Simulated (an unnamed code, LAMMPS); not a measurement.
# Glassy 22SiO2-48B2O3-15CaO-15K2O (mol %) (103 atoms): where an added charge goes

Does an extra electron or hole in glassy 22SiO2-48B2O3-15CaO-15K2O (mol %) (103 atoms) stay spread out, or do the atoms trap it?

Method: Kohn-Sham DFT, PBE, PAW (set soft_2), plane waves, in the unnamed code.

## 1. The structure

The cell holds 103 atoms: 6 Si, 26 B, 4 Ca, 8 K and 59 O. Cell: a = 11.022 Å, b = 11.022 Å, c = 11.022 Å, α = 90.0°, β = 90.0°, γ = 90.0°. 103 atoms (6 Si, 26 B, 4 Ca, 8 K, 59 O) placed at random at 2.25 g/cm³, melted at 3000 K for 20 ps at fixed volume with the Buckingham and Coulomb pair potential of Guillot and Sator (Geochim. Cosmochim. Acta 71, 1249 (2007)) with the boron terms of Wang et al. (J. Non-Cryst. Solids 498, 294 (2018)). Quenched from 3000 K to 300 K at 20 K/ps and fixed volume, held 10 ps at zero pressure.

What the set-up can't give: The quench rate of 20 K/ps is orders of magnitude faster than experiment, which tends to freeze in extra defects. The starting topology of bonds comes from the classical model, and needn't be the one that DFT or experiment would give. The Brillouin zone is sampled at Γ only, in a cell whose shortest periodic width is 11 Å.

## 2. Single point at the start

The forces at the start show how far the geometry lies from a minimum of this functional.

Contents of input.yaml:

```yaml
crystal:
  lattice:
    - [11.02161, 0.0, 0.0]
    - [0.0, 11.02161, 0.0]
    - [0.0, 0.0, 11.02161]
  atoms:
    - { symbol: Si, position: [0.42292, 0.8774, 0.1215] }
    - { symbol: Si, position: [0.61263, 0.15671, 0.96444] }
    - { symbol: Si, position: [0.22226, 0.2091, 0.27295] }
    - { symbol: Si, position: [0.04887, 0.42716, 0.93229] }
    - { symbol: Si, position: [0.79151, 0.87906, 0.29738] }
    - { symbol: Si, position: [0.38349, 0.95719, 0.75282] }
    - { symbol: B, position: [0.45798, 0.11664, 0.54597] }
    - { symbol: B, position: [0.23033, 0.13092, 0.90261] }
    - { symbol: B, position: [0.62694, 0.71245, 0.40282] }
    - { symbol: B, position: [0.03874, 0.79856, 0.21003] }
    - { symbol: B, position: [0.04516, 0.04748, 0.61199] }
    - { symbol: B, position: [0.59538, 0.00575, 0.18087] }
    - { symbol: B, position: [0.16741, 0.33081, 0.73867] }
    - { symbol: B, position: [0.84957, 0.08479, 0.42983] }
    - { symbol: B, position: [0.41358, 0.65583, 0.26426] }
    - { symbol: B, position: [0.97266, 0.14814, 0.2119] }
    - { symbol: B, position: [0.84393, 0.25881, 0.03072] }
    - { symbol: B, position: [0.40156, 0.00065, 0.33139] }
    - { symbol: B, position: [0.1853, 0.71562, 0.84] }
    - { symbol: B, position: [0.73739, 0.48436, 0.08733] }
    - { symbol: B, position: [0.22178, 0.22556, 0.53074] }
    - { symbol: B, position: [0.23789, 0.77141, 0.37958] }
    - { symbol: B, position: [0.18579, 0.88311, 0.03109] }
    - { symbol: B, position: [0.66695, 0.25276, 0.50631] }
    - { symbol: B, position: [0.92835, 0.64248, 0.04814] }
    - { symbol: B, position: [0.25199, 0.30609, 0.06286] }
    - { symbol: B, position: [0.17766, 0.82036, 0.62446] }
    - { symbol: B, position: [0.34473, 0.52175, 0.87737] }
    - { symbol: B, position: [0.83167, 0.85871, 0.93104] }
    - { symbol: B, position: [0.01488, 0.03384, 0.86082] }
    - { symbol: B, position: [0.58136, 0.91025, 0.90162] }
    - { symbol: B, position: [0.4853, 0.52099, 0.08399] }
    - { symbol: Ca, position: [0.41904, 0.23378, 0.75402] }
    - { symbol: Ca, position: [0.09567, 0.99238, 0.37069] }
    - { symbol: Ca, position: [0.21694, 0.60762, 0.10988] }
    - { symbol: Ca, position: [0.43681, 0.81679, 0.53106] }
    - { symbol: K, position: [0.7138, 0.97813, 0.66973] }
    - { symbol: K, position: [0.11284, 0.51399, 0.46029] }
    - { symbol: K, position: [0.86287, 0.49905, 0.36571] }
    - { symbol: K, position: [0.85864, 0.7317, 0.66063] }
    - { symbol: K, position: [0.40428, 0.46999, 0.51214] }
    - { symbol: K, position: [0.63298, 0.54378, 0.76336] }
    - { symbol: K, position: [0.8219, 0.27098, 0.71459] }
    - { symbol: K, position: [0.52066, 0.29887, 0.28713] }
    - { symbol: O, position: [0.58887, 0.11219, 0.11086] }
    - { symbol: O, position: [0.67174, 0.37438, 0.51602] }
    - { symbol: O, position: [0.91728, 0.95876, 0.90483] }
    - { symbol: O, position: [0.08818, 0.91308, 0.59765] }
    - { symbol: O, position: [0.25276, 0.61243, 0.86046] }
    - { symbol: O, position: [0.01372, 0.06675, 0.73825] }
    - { symbol: O, position: [0.92317, 0.11656, 0.32465] }
    - { symbol: O, position: [0.42801, 0.5312, 0.19728] }
    - { symbol: O, position: [0.27196, 0.31776, 0.18574] }
    - { symbol: O, position: [0.75763, 0.1858, 0.45178] }
    - { symbol: O, position: [0.46329, 0.03603, 0.43645] }
    - { symbol: O, position: [0.93466, 0.07409, 0.53662] }
    - { symbol: O, position: [0.09661, 0.16431, 0.2158] }
    - { symbol: O, position: [0.17377, 0.392, 0.01472] }
    - { symbol: O, position: [0.2025, 0.25494, 0.40916] }
    - { symbol: O, position: [0.31853, 0.05135, 0.84229] }
    - { symbol: O, position: [0.28684, 0.87714, 0.67597] }
    - { symbol: O, position: [0.13475, 0.74464, 0.72558] }
    - { symbol: O, position: [0.77211, 0.35792, 0.08984] }
    - { symbol: O, position: [0.0948, 0.88639, 0.12011] }
    - { symbol: O, position: [0.31569, 0.88659, 0.36399] }
    - { symbol: O, position: [0.41306, 0.53866, 0.9796] }
    - { symbol: O, position: [0.56478, 0.19371, 0.54949] }
    - { symbol: O, position: [0.40516, 0.73303, 0.1581] }
    - { symbol: O, position: [0.14602, 0.12083, 0.56353] }
    - { symbol: O, position: [0.00949, 0.69078, 0.14632] }
    - { symbol: O, position: [0.0067, 0.56536, 0.9691] }
    - { symbol: O, position: [0.46443, 0.03441, 0.64951] }
    - { symbol: O, position: [0.21655, 0.76046, 0.50734] }
    - { symbol: O, position: [0.27919, 0.19924, 0.00345] }
    - { symbol: O, position: [0.48254, 0.9614, 0.23425] }
    - { symbol: O, position: [0.34918, 0.42731, 0.7964] }
    - { symbol: O, position: [0.48811, 0.86215, 0.81621] }
    - { symbol: O, position: [0.69945, 0.94088, 0.19683] }
    [... 19 atom lines left out ...]
    - { symbol: O, position: [0.92491, 0.85388, 0.25466] }
    - { symbol: O, position: [0.57465, 0.04429, 0.88041] }
    - { symbol: O, position: [0.34926, 0.18965, 0.55012] }
    - { symbol: O, position: [0.61993, 0.70662, 0.52687] }
    - { symbol: O, position: [0.61128, 0.50447, 0.0794] }
    - { symbol: O, position: [0.71114, 0.86499, 0.89055] }
kpoints:
  mp_grid: { grid: [1, 1, 1] }
hamiltonian:
  xc: pbe
scf:
  occupations: { method: gaussian, width: 0.025 }
output:
  forces: true
```

On the command line:

```console
$ dft run input.yaml --threads 4 --pin off --max-ram 8192MiB --backend cpu --events-out ev --progress --plain --runs-dir out
```

Numbers of over 12 decimals in the logs are rounded to 6 here.

Output:

```text
[...]
Pseudopotentials: kind: paw
Pseudopotential: Si, paw, valence charge 4, recommended cutoff 420 eV (normal), Si.paw
Pseudopotential: B, paw, valence charge 3, recommended cutoff 420 eV (normal), B.paw
Pseudopotential: Ca, paw, valence charge 10, recommended cutoff 420 eV (normal), Ca.paw
Pseudopotential: K, paw, valence charge 9, recommended cutoff 420 eV (normal), K.paw
Pseudopotential: O, paw, valence charge 6, recommended cutoff 420 eV (normal), O.paw
[... 5 lines on functional and potentials left out ...]
Crystal: 103 atoms, lattice volume = 1338.860 Å³
Basis set: ecut = 420 eV, 26145 PW (Γ), exchange–correlation on 150×150×150 points (8 copies of the dense FFT grid, shifted against one another)
Bands: 387, of which v1, the nominal top of the filled ones, is band 284 counted from 1 (283 counted from 0)
Symmetry: 1 space group operations
Space group: P1 (ITA 1), of the structure as read, at distance tolerance 1.1e-4 Å
k-points: 1
[... 11 lines on functional and potentials left out ...]
Initial density: superposition of atomic densities (neutral atoms: chi_scale 0, normalization atom), corrected by the library's trained network
Initial wavefunctions: pseudopotential atomic-orbital guess
[...]
SCF iter   1: F=—  HF=-61006.176613 eV  |F-HF|=—  |Δ(HF+E_count)|=         —  Δρ=3.81e-3  dr2=3.61e-1  ethr=1.77e-3  ⟨swp⟩=7.0  Hψ=1876  notcnv=0  defer=92
preconditioner: auto → Resta (q_TF=auto, 2.365 Å⁻¹)  ε∞=3.3  [insulator: Δε(μ)=1.701 eV  Ē_g=15.602 eV  σ=0.025 eV  W_gap=1.00  n_scr=304 (ndim 8)  ℏωp=23.7 eV  f_vac=0.167  D(μ)=0.00/eV (n_scr^D=0)  ε∞_Penn≈3.3]
SCF iter   2: F=—  HF=-61006.112085 eV  |F-HF|=—  |Δ(HF+E_count)|=   6.45e-2  Δρ=1.95e-3  dr2=8.76e-2  ethr=6.35e-5  ⟨swp⟩=3.0  Hψ=657  notcnv=0  defer=99
SCF iter   3: F=—  HF=-61006.099646 eV  |F-HF|=—  |Δ(HF+E_count)|=   1.24e-2  Δρ=8.51e-4  dr2=2.53e-2  ethr=1.54e-5  ⟨swp⟩=2.0  Hψ=497  notcnv=0  defer=41
automatic band count: iteration 3 solves 329 bands in place of 387: the levels show a gap, and the empty bands left out lie too high to hold charge; the band table lists the bands solved (type scf.n_extra_bands for more)
SCF iter   4: F=—  HF=-61006.095191 eV  |F-HF|=—  |Δ(HF+E_count)|=   4.45e-3  Δρ=3.75e-4  dr2=2.89e-3  ethr=4.45e-6  ⟨swp⟩=3.0  Hψ=496  notcnv=0  defer=41
SCF iter   5: F=—  HF=-61006.095386 eV  |F-HF|=—  |Δ(HF+E_count)|=   1.95e-4  Δρ=2.91e-4  dr2=1.15e-3  ethr=5.09e-7  ⟨swp⟩=2.0  Hψ=593  notcnv=0  defer=41
[...]
SCF iter  10: F=—  HF=-61006.092648 eV  |F-HF|=—  |Δ(HF+E_count)|=   4.58e-7  Δρ=4.53e-6  dr2=2.37e-7  ethr=1.76e-11  ⟨swp⟩=5.0  Hψ=1122  notcnv=0
SCF iter  11: F=-61006.092648 eV  HF=-61006.092648 eV  |F-HF|=1.53e-8  |Δ(HF+E_count)|=   5.74e-9  Δρ=9.09e-7  dr2=1.42e-8  ethr=1.76e-11  ⟨swp⟩=3.0  Hψ=1130  notcnv=0
SCF 1 converged in 11 iterations: F = -61006.092648 eV  dr2 = 1.42e-8
[...]
SCF converged after 11 iterations
Free energy (F): -61006.092648 eV
Harris-Foulkes:  -61006.092648 eV  (|F-HF|=1.53e-8)
Internal energy: -61006.092648 eV  (E = F + TS)
E sigma→0 (E₀):  -61006.092648 eV
Fermi energy:    5.303804 eV
--- Per-component energies (eV) ---
[...]
Σ components = -61006.092648   (vs F -61006.092648, Δ=0.00e0)
--- Forces (eV/Å), atoms counted from 1 ---
  atom   1  Si    -1.15426409    -1.91548507    -2.31780111
  atom   2  Si     0.26708497     3.42855256     1.06506637
  atom   3  Si     2.01886148    -2.17938564     0.57733558
  atom   4  Si    -0.63525717    -0.83728419     1.06322588
[...]
atom 103  O     -0.40843155    -0.23352917    -0.60217146
  max |Σ_I F_I| component: 3.86e-5 eV/Å
```

It took 13 s on 4 threads of Intel Xeon Platinum 8259CL at 2.50GHz (Skylake/Cascade Lake), shared host; peak memory 1.8 GiB.

The r.m.s. force at the start is 1.1 eV/Å.

## 3. Relaxation

The atoms are relaxed in the fixed cell, aiming at the force tolerance of the input.

Contents of input.yaml:

```yaml
crystal:
  lattice:
    - [11.02161, 0.0, 0.0]
    - [0.0, 11.02161, 0.0]
    - [0.0, 0.0, 11.02161]
  atoms:
    [... the 103 atom lines of step 2 ...]
kpoints:
  mp_grid: { grid: [1, 1, 1] }
hamiltonian:
  xc: pbe
scf:
  occupations: { method: gaussian, width: 0.025 }
output:
  forces: true
relax:
  f_tol: 0.05
  max_steps: 120
```

Output:

```text
[...]
Crystal: 103 atoms, lattice volume = 1338.860 Å³
Basis set: ecut = 420 eV, 26145 PW (Γ), exchange–correlation on 150×150×150 points (8 copies of the dense FFT grid, shifted against one another)
Bands: 387, of which v1, the nominal top of the filled ones, is band 284 counted from 1 (283 counted from 0)
Symmetry: 1 space group operations
[...]
k-points: 1
[...]
SCF iter   1: F=—  HF=-61006.176613 eV  |F-HF|=—  |Δ(HF+E_count)|=         —  Δρ=3.81e-3  dr2=3.61e-1  ethr=1.77e-3  ⟨swp⟩=7.0  Hψ=1876  notcnv=0  defer=92
[...]
SCF iter   6: F=—  HF=-61006.092604 eV  |F-HF|=—  |Δ(HF+E_count)|=   5.75e-5  Δρ=7.61e-5  dr2=9.75e-5  ethr=2.01e-7  ⟨swp⟩=2.0  Hψ=501  notcnv=0  defer=99
SCF iter   7: F=-61006.092637 eV  HF=-61006.092640 eV  |F-HF|=3.87e-6  |Δ(HF+E_count)|=   3.64e-5  Δρ=4.23e-5  dr2=2.40e-5  ethr=1.10e-8  ⟨swp⟩=4.0  Hψ=1155  notcnv=0
SCF 1 converged in 7 iterations: F = -61006.092637 eV  dr2 = 2.40e-5
[...]
relax step   1: F+E_penalty+E_count = -61006.09263658 eV  Δ(F+E_penalty+E_count) = +0.000e0 eV  max|allowed force component| = 3.430e0 eV/Å  Δτ_max = 0.0000 Å  (7 SCF iters, dr2 threshold 6.25e-5 eV, accepted)
[...]
relax step   2: F+E_penalty+E_count = -61011.34678291 eV  Δ(F+E_penalty+E_count) = -5.254e0 eV  max|allowed force component| = 2.387e0 eV/Å  Δτ_max = 0.1949 Å  (7 SCF iters, dr2 threshold 1.00e-4 eV, accepted)
[...]
relax step   3: F+E_penalty+E_count = -61013.98162512 eV  Δ(F+E_penalty+E_count) = -2.635e0 eV  max|allowed force component| = 1.181e0 eV/Å  Δτ_max = 0.1950 Å  (7 SCF iters, dr2 threshold 1.00e-4 eV, accepted)
relax step   4: F+E_penalty+E_count = -61014.94607970 eV  Δ(F+E_penalty+E_count) = -9.645e-1 eV  max|allowed force component| = 1.277e0 eV/Å  Δτ_max = 0.1956 Å  (7 SCF iters, dr2 threshold 1.00e-4 eV, accepted)
relax step   5: F+E_penalty+E_count = -61015.63447912 eV  Δ(F+E_penalty+E_count) = -6.884e-1 eV  max|allowed force component| = 7.410e-1 eV/Å  Δτ_max = 0.1951 Å  (7 SCF iters, dr2 threshold 1.00e-4 eV, accepted)
relax step   6: F+E_penalty+E_count = -61016.04036711 eV  Δ(F+E_penalty+E_count) = -4.059e-1 eV  max|allowed force component| = 4.888e-1 eV/Å  Δτ_max = 0.1952 Å  (6 SCF iters, dr2 threshold 1.00e-4 eV, accepted)
relax step   7: F+E_penalty+E_count = -61016.34173263 eV  Δ(F+E_penalty+E_count) = -3.014e-1 eV  max|allowed force component| = 4.863e-1 eV/Å  Δτ_max = 0.1952 Å  (6 SCF iters, dr2 threshold 8.04e-5 eV, accepted)
relax step   8: F+E_penalty+E_count = -61016.62683301 eV  Δ(F+E_penalty+E_count) = -2.851e-1 eV  max|allowed force component| = 4.144e-1 eV/Å  Δτ_max = 0.1959 Å  (6 SCF iters, dr2 threshold 1.00e-4 eV, accepted)
relax step   9: F+E_penalty+E_count = -61016.91439764 eV  Δ(F+E_penalty+E_count) = -2.876e-1 eV  max|allowed force component| = 3.780e-1 eV/Å  Δτ_max = 0.1956 Å  (6 SCF iters, dr2 threshold 1.00e-4 eV, accepted)
relax step  10: F+E_penalty+E_count = -61017.20517848 eV  Δ(F+E_penalty+E_count) = -2.908e-1 eV  max|allowed force component| = 3.833e-1 eV/Å  Δτ_max = 0.2000 Å  (7 SCF iters, dr2 threshold 1.00e-4 eV, accepted)
relax step  11: F+E_penalty+E_count = -61017.57653859 eV  Δ(F+E_penalty+E_count) = -3.714e-1 eV  max|allowed force component| = 4.046e-1 eV/Å  Δτ_max = 0.1905 Å  (7 SCF iters, dr2 threshold 1.00e-4 eV, accepted)
relax step  12: F+E_penalty+E_count = -61017.96840131 eV  Δ(F+E_penalty+E_count) = -3.919e-1 eV  max|allowed force component| = 3.637e-1 eV/Å  Δτ_max = 0.1952 Å  (7 SCF iters, dr2 threshold 1.00e-4 eV, accepted)
relax step  13: F+E_penalty+E_count = -61018.20348525 eV  Δ(F+E_penalty+E_count) = -2.351e-1 eV  max|allowed force component| = 9.958e-1 eV/Å  Δτ_max = 0.1951 Å  (6 SCF iters, dr2 threshold 1.00e-4 eV, accepted)
relax step  14: F+E_penalty+E_count = -61018.55630552 eV  Δ(F+E_penalty+E_count) = -3.528e-1 eV  max|allowed force component| = 4.357e-1 eV/Å  Δτ_max = 0.2000 Å  (7 SCF iters, dr2 threshold 1.00e-4 eV, accepted)
relax step  15: F+E_penalty+E_count = -61018.68184003 eV  Δ(F+E_penalty+E_count) = -1.255e-1 eV  max|allowed force component| = 4.233e-1 eV/Å  Δτ_max = 0.1773 Å  (7 SCF iters, dr2 threshold 3.63e-5 eV, accepted)
relax step  16: F+E_penalty+E_count = -61018.83867822 eV  Δ(F+E_penalty+E_count) = -1.568e-1 eV  max|allowed force component| = 3.528e-1 eV/Å  Δτ_max = 0.2000 Å  (7 SCF iters, dr2 threshold 3.43e-5 eV, accepted)
relax step  17: F+E_penalty+E_count = -61018.91536876 eV  Δ(F+E_penalty+E_count) = -7.669e-2 eV  max|allowed force component| = 2.800e-1 eV/Å  Δτ_max = 0.1947 Å  (6 SCF iters, dr2 threshold 8.64e-5 eV, accepted)
relax step  18: F+E_penalty+E_count = -61018.98356196 eV  Δ(F+E_penalty+E_count) = -6.819e-2 eV  max|allowed force component| = 4.285e-1 eV/Å  Δτ_max = 0.1964 Å  (6 SCF iters, dr2 threshold 4.94e-5 eV, accepted)
relax step  19: F+E_penalty+E_count = -61019.05766519 eV  Δ(F+E_penalty+E_count) = -7.410e-2 eV  max|allowed force component| = 3.602e-1 eV/Å  Δτ_max = 0.1914 Å  (6 SCF iters, dr2 threshold 1.00e-4 eV, accepted)
relax step  20: F+E_penalty+E_count = -61019.13846974 eV  Δ(F+E_penalty+E_count) = -8.080e-2 eV  max|allowed force component| = 2.476e-1 eV/Å  Δτ_max = 0.2000 Å  (7 SCF iters, dr2 threshold 9.17e-5 eV, accepted)
relax step  21: F+E_penalty+E_count = -61019.18109349 eV  Δ(F+E_penalty+E_count) = -4.262e-2 eV  max|allowed force component| = 1.714e-1 eV/Å  Δτ_max = 0.0928 Å  (6 SCF iters, dr2 threshold 2.90e-5 eV, accepted)
relax step  22: F+E_penalty+E_count = -61019.22666013 eV  Δ(F+E_penalty+E_count) = -4.557e-2 eV  max|allowed force component| = 3.588e-1 eV/Å  Δτ_max = 0.2000 Å  (7 SCF iters, dr2 threshold 1.39e-5 eV, accepted)
relax step  23: F+E_penalty+E_count = -61019.26658726 eV  Δ(F+E_penalty+E_count) = -3.993e-2 eV  max|allowed force component| = 2.469e-1 eV/Å  Δτ_max = 0.0688 Å  (5 SCF iters, dr2 threshold 6.17e-5 eV, accepted)
relax step  24: F+E_penalty+E_count = -61019.38507910 eV  Δ(F+E_penalty+E_count) = -1.185e-1 eV  max|allowed force component| = 2.475e-1 eV/Å  Δτ_max = 0.2000 Å  (7 SCF iters, dr2 threshold 2.89e-5 eV, accepted)
[...]
relax step  26: F+E_penalty+E_count = -61019.30411212 eV  Δ(F+E_penalty+E_count) = +1.337e-1 eV  max|allowed force component| = 1.239e0 eV/Å  Δτ_max = 0.1972 Å  (7 SCF iters, dr2 threshold 1.00e-4 eV, rejected (line search))
relax step  27: F+E_penalty+E_count = -61019.52082857 eV  Δ(F+E_penalty+E_count) = -8.306e-2 eV  max|allowed force component| = 2.249e-1 eV/Å  Δτ_max = 0.0986 Å  (10 SCF iters, accepted)
[...]
relax step  40: F+E_penalty+E_count = -61020.84451297 eV  Δ(F+E_penalty+E_count) = -1.213e-1 eV  max|allowed force component| = 3.319e-1 eV/Å  Δτ_max = 0.2000 Å  (7 SCF iters, dr2 threshold 3.09e-5 eV, accepted)
relax step  41: F+E_penalty+E_count = -61020.90807340 eV  Δ(F+E_penalty+E_count) = -6.356e-2 eV  max|allowed force component| = 8.132e-1 eV/Å  Δτ_max = 0.1949 Å  (7 SCF iters, dr2 threshold 3.67e-5 eV, accepted)
relax step  42: F+E_penalty+E_count = -61020.96763491 eV  Δ(F+E_penalty+E_count) = -5.956e-2 eV  max|allowed force component| = 4.468e-1 eV/Å  Δτ_max = 0.0877 Å  (5 SCF iters, dr2 threshold 1.00e-4 eV, accepted)
relax step  43: F+E_penalty+E_count = -61021.06351209 eV  Δ(F+E_penalty+E_count) = -9.588e-2 eV  max|allowed force component| = 3.908e-1 eV/Å  Δτ_max = 0.2000 Å  (7 SCF iters, dr2 threshold 6.03e-5 eV, accepted)
relax step  44: F+E_penalty+E_count = -61021.09257430 eV  Δ(F+E_penalty+E_count) = -2.906e-2 eV  max|allowed force component| = 2.984e-1 eV/Å  Δτ_max = 0.1509 Å  (6 SCF iters, dr2 threshold 4.61e-5 eV, accepted)
relax step  45: F+E_penalty+E_count = -61021.12329640 eV  Δ(F+E_penalty+E_count) = -3.072e-2 eV  max|allowed force component| = 5.308e-1 eV/Å  Δτ_max = 0.0689 Å  (5 SCF iters, dr2 threshold 5.19e-5 eV, accepted)
relax step  46: F+E_penalty+E_count = -61021.10300581 eV  Δ(F+E_penalty+E_count) = +2.029e-2 eV  max|allowed force component| = 3.077e-1 eV/Å  Δτ_max = 0.2000 Å  (7 SCF iters, dr2 threshold 1.00e-4 eV, rejected (line search))
relax step  47: F+E_penalty+E_count = -61021.16516522 eV  Δ(F+E_penalty+E_count) = -4.187e-2 eV  max|allowed force component| = 2.242e-1 eV/Å  Δτ_max = 0.0968 Å  (9 SCF iters, accepted)
relax step  48: F+E_penalty+E_count = -61021.17808967 eV  Δ(F+E_penalty+E_count) = -1.292e-2 eV  max|allowed force component| = 8.507e-2 eV/Å  Δτ_max = 0.1000 Å  (7 SCF iters, dr2 threshold 8.96e-6 eV, accepted)
relax step  49: F+E_penalty+E_count = -61021.18398997 eV  Δ(F+E_penalty+E_count) = -5.900e-3 eV  max|allowed force component| = 7.374e-2 eV/Å  Δτ_max = 0.0250 Å  (7 SCF iters, accepted)
relax step  50: F+E_penalty+E_count = -61021.18760179 eV  Δ(F+E_penalty+E_count) = -3.612e-3 eV  max|allowed force component| = 5.963e-2 eV/Å  Δτ_max = 0.0207 Å  (8 SCF iters, accepted)
relax step  51: F+E_penalty+E_count = -61021.19015270 eV  Δ(F+E_penalty+E_count) = -2.551e-3 eV  max|allowed force component| = 6.168e-2 eV/Å  Δτ_max = 0.0305 Å  (8 SCF iters, accepted)
relax step  52: F+E_penalty+E_count = -61021.19185875 eV  Δ(F+E_penalty+E_count) = -1.706e-3 eV  max|allowed force component| = 6.284e-2 eV/Å  Δτ_max = 0.0265 Å  (8 SCF iters, accepted)
relax step  53: F+E_penalty+E_count = -61021.19330000 eV  Δ(F+E_penalty+E_count) = -1.441e-3 eV  max|allowed force component| = 3.877e-2 eV/Å  Δτ_max = 0.0191 Å  (5 SCF iters, dr2 threshold 3.95e-6 eV, accepted)
[...]
relax step  54: F+E_penalty+E_count = -61021.19330070 eV  Δ(F+E_penalty+E_count) = -6.989e-7 eV  max|allowed force component| = 3.866e-2 eV/Å  Δτ_max = 0.0000 Å  (4 SCF iters, accepted)
SCF converged after 4 iterations
Free energy (F): -61021.193301 eV
[...]
Internal energy: -61021.193301 eV  (E = F + TS)
E sigma→0 (E₀):  -61021.193301 eV
Fermi energy:    5.488591 eV
[...]
Σ components = -61021.193301   (vs F -61021.193301, Δ=0.00e0)
--- Forces (eV/Å), atoms counted from 1 ---
  atom   1  Si     0.02085797     0.00749581    -0.00873746
  atom   2  Si    -0.01937047     0.00247518    -0.00516391
  atom   3  Si    -0.00193882    -0.03188278    -0.02101180
  atom   4  Si     0.00343566     0.00995020     0.01033714
[...]
atom 103  O     -0.01243305     0.00403417     0.01298364
  max |Σ_I F_I| component: 2.31e-5 eV/Å
--- Relaxed structure (54 steps of the walk, 52 accepted, 0 SCFs on fresh bases) ---
  F+E_penalty+E_count = -61021.19330070 eV   max|allowed force component| = 3.866e-2 eV/Å
  atoms:
    - { symbol: Si, position: [0.464754, 0.865555, 0.113336] }
    - { symbol: Si, position: [0.649681, 0.171398, 1.000328] }
    - { symbol: Si, position: [0.185196, 0.240937, 0.289324] }
    - { symbol: Si, position: [0.026770, 0.410440, 0.929948] }
[...]
- { symbol: O, position: [0.731605, 0.861502, 0.866599] }
```

The job ended after 7.3 min (4 threads; peak memory 1.8 GiB).

The relaxation converged after 54 steps, 15.1 eV below its start, with a largest force component of 0.039 eV/Å.

(Continued in part 2 of 4.)

[Logs are printed without paths, hosts, clocks, repeated set-up lines and the standing remarks that a program may print on its own settings, such as how far it seeks lower states.]

[Hosts, paths, dates, database ids (printed as entryN), source tags and the programs' standing remarks are cut or masked in the printed files.]
